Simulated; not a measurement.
# Optical response of a layer of TaVTe2N2 (model structure)

Aim: how much light one layer of TaVTe2N2 (model structure) absorbs, and at which energies. The structure is a model built here, which may or may not match a known phase.

Method: DFT, PBE+U, plane-wave PAW, default files, scalar-relativistic, independent-particle optical response without local fields.

Report form: the programs' logs are mostly left out.

### 1. The structure

The cell holds 6 atoms: 1 Ta, 2 Te, 1 V and 2 N. Cell: a = 3.501 Å, b = 3.501 Å, c = 35.011 Å, α = 90.0°, β = 90.0°, γ = 90.0°. The Ta of the upper face replaced by V in a single layer of TaTeN. Vacuum lies along c. The height across the vacuum is the one that the program set for its solve, not the one typed.

Structure file:

```
Ta Te V N
1.0
     3.50120    0.00000    0.00000
     0.00000    3.50120    0.00000
     0.00000    0.00000   35.01129
Ta Te V N
1 2 1 2
Direct
  0.00000 0.00000 0.27978
  0.50000 0.50000 0.23015
  0.00000 0.00000 0.39026
  0.50000 0.50000 0.34062
  0.50000 0.00000 0.31020
  0.00000 0.50000 0.31020
```

### 2. Relaxation

The structure was built or cut out here, so it is relaxed before any spectrum is computed.

This step: DFT, PBE+U, plane-wave PAW, default files, scalar-relativistic, relaxation.

The input, input.yaml:

```yaml
crystal:
  lattice:
    - [3.50120048, 0.0, 0.0]
    - [0.0, 3.50120048, 0.0]
    - [0.0, 0.0, 21.72112395]
  atoms:
    - { symbol: Ta, position: [0.0, 0.0, 0.45096769] }
    - { symbol: Te, position: [0.5, 0.5, 0.37096329] }
    - { symbol: Te, position: [0.0, 0.0, 0.62903671] }
    - { symbol: V, position: [0.5, 0.5, 0.54903231], spin: 2.0 }
    - { symbol: "N", position: [0.5, 0.0, 0.5] }
    - { symbol: "N", position: [0.0, 0.5, 0.5] }
  periodic: [true, true, false]
magnetization:
  spin_polarized: true
kpoints:
  mp_grid: { grid: [8, 8, 1] }
scf:
  occupations: { method: fermi_dirac, width: 0.05 }
hamiltonian:
  xc: pbe
  pseudopotentials: { kind: paw }
  hubbard: [{ species: V, l: d, u_eff: 3.25 }]
output:
  forces: true
  stress: true
relax:
  f_tol: 0.02
  max_steps: 50
  cell: {}
```

On the command line:

```
$ dft run input.yaml --threads 4 --pin off --max-ram 8192MiB --backend cpu --events-out ev --progress --plain --runs-dir out
```

Run time: 2.1 min. Hardware: 4 threads of Intel Xeon Platinum 8559C (Emerald Rapids), shared host; peak memory 1.4 GiB; 7.1 min of CPU time.

With the open boundary the program solves in a cell lengthened to 35.0 Å along the normal; volumes below are of that cell.

The steps of the relaxation:

```
step  energy less that of the first step (eV)  largest force component (eV/Å)  volume (Å³)
   1                                   0.0000                          1.9500       429.18
   2                                  -0.2977                          0.4138       432.75
   3                                  -0.3358                          0.1086       433.16
   4                                  -0.3404                          0.0302       434.33
   5                                  -0.3404                          0.0157       434.97
  6*                                  -0.3425                          0.0156       434.97
  6*                                  -0.3425                          0.0156       434.97
```

Relaxation steps marked * repeat the geometry before them on a plane-wave basis chosen anew for their cell, so energy and pressure can jump there.

The run keeps the 8 symmetry operations that it works with, so distortions that break them were not tested.

```
cell as run  before  after  change
      a (Å)   3.501  3.525  +0.7 %
      b (Å)   3.501  3.525  +0.7 %
```

The atoms that moved most (Å, along periodic axes as changes of fractional coordinates times the final cell, across vacuum about the mean position):

```
atom     dx     dy      dz  length
 Te3  0.000  0.000   0.287   0.287
 Te2  0.000  0.000  -0.219   0.219
  V4  0.000  0.000  -0.068   0.068
 Ta1  0.000  0.000   0.065   0.065
  N5  0.000  0.000  -0.032   0.032
  N6  0.000  0.000  -0.032   0.032
```

Final coordinates:

```cif
data_structure
_symmetry_space_group_name_H-M 'P 1'
_symmetry_Int_Tables_number 1
_cell_length_a 3.5247
_cell_length_b 3.5247
_cell_length_c 35.0113
_cell_angle_alpha 90.000
_cell_angle_beta 90.000
_cell_angle_gamma 90.000
_cell_volume 434.97
loop_
_atom_site_label
_atom_site_type_symbol
_atom_site_fract_x
_atom_site_fract_y
_atom_site_fract_z
_atom_site_occupancy
Ta1 Ta 0.00000 0.00000 0.28163 1
Te2 Te 0.50000 0.50000 0.22390 1
Te3 Te 0.00000 0.00000 0.39844 1
V4 V 0.50000 0.50000 0.33869 1
N5 N 0.50000 0.00000 0.30928 1
N6 N 0.00000 0.50000 0.30928 1
```

The relaxation ends with a largest force component of 0.016 eV/Å.

### 3. Ground state and bands

The self-consistent density comes first; it also tells whether there is a gap, which decides the occupations and the need for a Drude term.

This step: DFT, PBE+U, plane-wave PAW, default files, scalar-relativistic, ground state.

The input, input.yaml:

```yaml
crystal:
  lattice:
    - [3.5247432734, 0.0, 0.0]
    - [0.0, 3.5247432734, 0.0]
    - [0.0, 0.0, 35.011289488]
  atoms:
    - { symbol: Ta, position: [0.0, 0.0, 0.2816313447] }
    - { symbol: Te, position: [0.5, 0.5, 0.2238986289] }
    - { symbol: Te, position: [0.0, 0.0, 0.3984397868] }
    - { symbol: V, position: [0.5, 0.5, 0.3386889362], spin: 2.0 }
    - { symbol: "N", position: [0.5, 0.0, 0.3092757908] }
    - { symbol: "N", position: [0.0, 0.5, 0.3092757908] }
  periodic: [true, true, false]
magnetization:
  spin_polarized: true
kpoints:
  mp_grid: { grid: [8, 8, 1] }
  band_path:
    path: [[0.5, 0.5, 0.0], [0.0, 0.0, 0.0], [0.0, 0.5, 0.0], [0.5, 0.5, 0.0]]
    npoints: 20
scf:
  occupations: { method: fermi_dirac, width: 0.05 }
  n_extra_bands: 10
hamiltonian:
  xc: pbe
  pseudopotentials: { kind: paw }
  hubbard: [{ species: V, l: d, u_eff: 3.25 }]
output:
  forces: true
  stress: true
  populations: true
  write_bands: true
  write_density: true
  write_potential: true
  elf: true
  volumetric_format: npy
```

It took 64 s on 4 threads; peak memory 2.1 GiB; 3.3 min of CPU time.

This step gave:

```
free energy            : -27572.4672 eV
Fermi energy           : -5.172 eV
magnetization          : 1.753 μB
absolute magnetization : 2.472 μB
site moments           : 0.03803, 0.01463, -0.1504, 1.524, -0.07073, -0.07073 μB
electrons              : 68
symmetry operations    : 8
gap on the path        : 0 eV
```

There are states at the Fermi level within the smearing, so the occupations stay smeared and the carriers get a Drude term. The cell is left with forces up to 0.02 eV/Å after its relaxation.

Both spins together. Electronic bands along the path, in eV, zero at the Fermi level; # counts the bands kept:

```
  point    #25    #26    #27    #28    #29    #30   #31   #32
      M  -1.32  -0.90  -0.82  -0.79  -0.58   0.42  0.68  0.84
halfway  -1.36  -1.22  -0.78  -0.74  -0.68  -0.39  1.63  1.76
      Γ   0.46   0.46   0.80   0.80   0.86   0.86  1.43  1.68
halfway  -0.95  -0.62   0.59   0.67   1.12   1.19  2.17  2.17
      X  -1.06  -0.82   0.65   0.90   1.49   1.79  1.99  2.04
halfway  -1.26  -1.19  -1.10  -1.02  -0.96   0.01  1.04  1.08
      M  -1.32  -0.90  -0.82  -0.79  -0.58   0.42  0.68  0.84
```

Spin density in the ca plane at fractional y = 0.000, with atoms of Ta and Te and N within 0.2 Å of it.

Ten even steps from '0' (-7.96 × 1e-2 e/Å³) to '9' (2.60 × 1e-2 e/Å³), each cell a mean:
```
77777777777777789989987776546765567777777777
77777777777777778888877777656665667777777777
77777777777777777788876777766666677777777777
77777777777777777777733677777777777777777777
77777777777777777777501677777777777777777777
77777777777777777788865677776667777777777777
77777777777777777888877777666666677777777777
77777777777777788888877776556665567777777777
77777777777777789989987776446665567777777777
```

ELF in the ca plane at fractional y = 0.000, with atoms of Ta and Te and N within 0.2 Å of it. It is the smooth field of the valence electrons, not physical close to the nuclei.

Ten even steps from '0' (0.00) to '9' (0.84), each cell a mean:
```
00000000111386574000276400269985210000000000
00000001122158753431157643579974100000000000
00000011222112479973136766677531000000000000
00000012222213795796213455432100000000000000
00000012222214882497212333321000000000000000
00000011222112699885125666665310000000000000
00000001222124446752147655678752100000000000
00000000121278773110267521379985200000000000
00000000111383275000276301168986310000000000
```

### 4. Spectrum

The spectrum is a sum over vertical transitions between filled and empty bands at the fixed density, so many empty bands are needed.

This step: DFT, PBE+U, plane-wave PAW, default files, scalar-relativistic, independent-particle optical response without local fields.

input.yaml, the sections that differ from step 3:

```yaml
kpoints:
  mp_grid: { grid: [10, 10, 1] }
scf:
  occupations: { method: fermi_dirac, width: 0.1 }
output:
  optics:
    e_range: [0, 10]
    de: 0.05
    sigma: 0.1
    drude_damping: 0.1
    nscf_kmesh: { grid: [14, 14, 1] }
    bands: { spectra_wanted_up_to: 10 }
# crystal, magnetization, hamiltonian: as in step 3
```

Elapsed: 8.5 min, on 4 threads; peak memory 4.3 GiB; 20 min of CPU time.

This step gave:

```
magnetization                                       : 1.760 μB
absolute magnetization                              : 2.454 μB
site moments                                        : 0.03832, -5.53e-4, -0.1392, 1.530, -0.07046, -0.07046 μB
strongest absorbance peak                           : 4.394 eV
peak absorbance                                     : 19.39 %
bands summed                                        : 99
spectra valid up to                                 : 17.88 eV
program's estimate of the k-sum error in Im epsilon : 0.11 %
electrons in the f-sum                              : 37.77
```

The absorbance of the free sheet, E ∥ x or y by photon energy; read off at these points:

photon energy (eV), absorbance of the free sheet, E ∥ x or y (%) and a bar from the least value:
```
    0.500        8.5 ########
    0.750        4.9 #
    1.000        4.5 
    1.250        7.6 ######
    1.500        6.5 ####
    1.750        6.6 ####
    2.000        8.1 #######
    2.250        7.9 #######
    2.500        7.7 ######
    2.750        9.9 ###########
    3.000       15.9 #######################
    3.100       18.3 ############################
    3.250       16.9 #########################
    3.450       18.0 ###########################
    3.500       17.1 #########################
    3.750       15.8 #######################
    4.000       15.4 ######################
    4.250       18.1 ###########################
    4.400       19.4 ##############################
    4.500       18.7 #############################
    4.750       17.8 ###########################
    5.000       16.1 #######################
    5.250       14.5 ####################
    5.500       13.3 ##################
    5.750       12.7 #################
    6.000       14.7 #####################
    6.250       14.0 ###################
    6.500       12.9 #################
    6.750       12.7 ################
    7.000       13.5 ##################
    7.250       16.1 #######################
    7.400       16.2 ########################
    7.500       15.7 #######################
    7.750       14.1 ###################
    8.000       14.1 ###################
    8.250       13.9 ###################
    8.500       15.6 ######################
    8.600       16.0 #######################
    8.750       14.3 ####################
    9.000       13.2 ##################
    9.250       13.9 ###################
    9.500       12.6 ################
    9.750       11.2 ##############
   10.000        9.9 ###########
```

The Im polarisability per area, E ∥ x or y has structure finer than the step of the table below, so its rows give means over 0.25 eV, whole bins alone (the curve runs from 0.3 to 10 eV). Peaks (eV: height): 1.300: 10.9, 3.100: 11.5, 4.350: 8.73.

Im polarisability per area, E ∥ x or y against photon energy; means over each step:

```
photon energy (eV)  Im polarisability per area, E ∥ x or y (Å)
              0.50                                        35.4
              0.75                                        11.6
              1.00                                        7.69
              1.25                                        9.70
              1.50                                        7.67
              1.75                                        6.54
              2.00                                        6.89
              2.25                                        5.98
              2.50                                        5.39
              2.75                                        6.24
              3.00                                        9.53
              3.25                                        10.2
              3.50                                        9.15
              3.75                                        7.84
              4.00                                        7.36
              4.25                                        8.18
              4.50                                        8.20
              4.75                                        7.22
              5.00                                        6.06
              5.25                                        5.13
              5.50                                        4.50
              5.75                                        4.08
              6.00                                        4.38
              6.25                                        4.16
              6.50                                        3.63
              6.75                                        3.36
              7.00                                        3.58
              7.25                                        4.14
              7.50                                        3.90
              7.75                                        3.38
              8.00                                        3.23
              8.25                                        3.14
              8.50                                        3.43
              8.75                                        3.06
              9.00                                        2.72
              9.25                                        2.75
              9.50                                        2.40
              9.75                                        2.08
```

The Re polarisability per area, E ∥ x or y by photon energy:

```
photon energy (eV)  Re polarisability per area, E ∥ x or y (Å)
              0.50                                        -110
              0.75                                       -44.4
              1.00                                       -19.3
              1.25                                       -8.70
              1.50                                       -7.23
              1.75                                       -3.02
              2.00                                       -1.35
              2.25                                      -0.813
              2.50                                        1.79
              2.75                                        2.95
              3.00                                        5.27
              3.25                                       0.611
              3.50                                       -1.26
              3.75                                      -0.376
              4.00                                      -0.492
              4.25                                       0.124
              4.50                                       -1.86
              4.75                                       -2.63
              5.00                                       -2.92
              5.25                                       -2.64
              5.50                                       -2.26
              5.75                                       -2.16
              6.00                                       -1.36
              6.25                                       -1.96
              6.50                                       -2.06
              6.75                                       -1.44
              7.00                                      -0.939
              7.25                                       -1.37
              7.50                                       -2.05
              7.75                                       -1.93
              8.00                                       -1.88
              8.25                                       -1.66
              8.50                                       -1.80
              8.75                                       -2.50
              9.00                                       -2.11
              9.25                                       -2.37
              9.50                                       -2.52
              9.75                                       -2.47
             10.00                                       -2.53
```

### 5. Results

```yaml
gap_on_the_path: 0 eV
strongest_absorbance_peak: 4.39 eV
peak_absorbance: 19.4 %
```

**Reading.** At this level (PBE+U, independent particles) the TaVTe2N2 sheet is metallic or nearly so and absorbs 7.9 % of green light at normal incidence. In the base run the highest peak of the absorbance, the carriers’ rise at the lowest energies apart, is 19.4 % of normally incident light, at 4.39 eV (E ∥ x, up to 10 eV). The carriers' damping of 0.1 eV is typed, not computed; it shapes the response at the lowest energies. Spin-orbit coupling is left out although heavy atoms are present. The magnetic state comes from one start and need not be the lowest. In the base run the cell is 36.0 Å high, and the in-plane polarisability is (ε − 1) times that height over 4π; a run in another cell uses its own height. The Fermi-Dirac width of 0.1 eV acts as an electron temperature of 1200 K in the carriers' term. Besides steps told in other documents, this task had 2 steps that ran out of time; those not told in a step above aren't shown.

[Logs are printed without paths, hosts, clocks, repeated set-up lines and the standing remarks that a program may print on its own settings, such as how far it seeks lower states.]

[Hosts, paths, dates, database ids (printed as entryN), source tags and the programs' standing remarks are cut or masked in the printed files.]
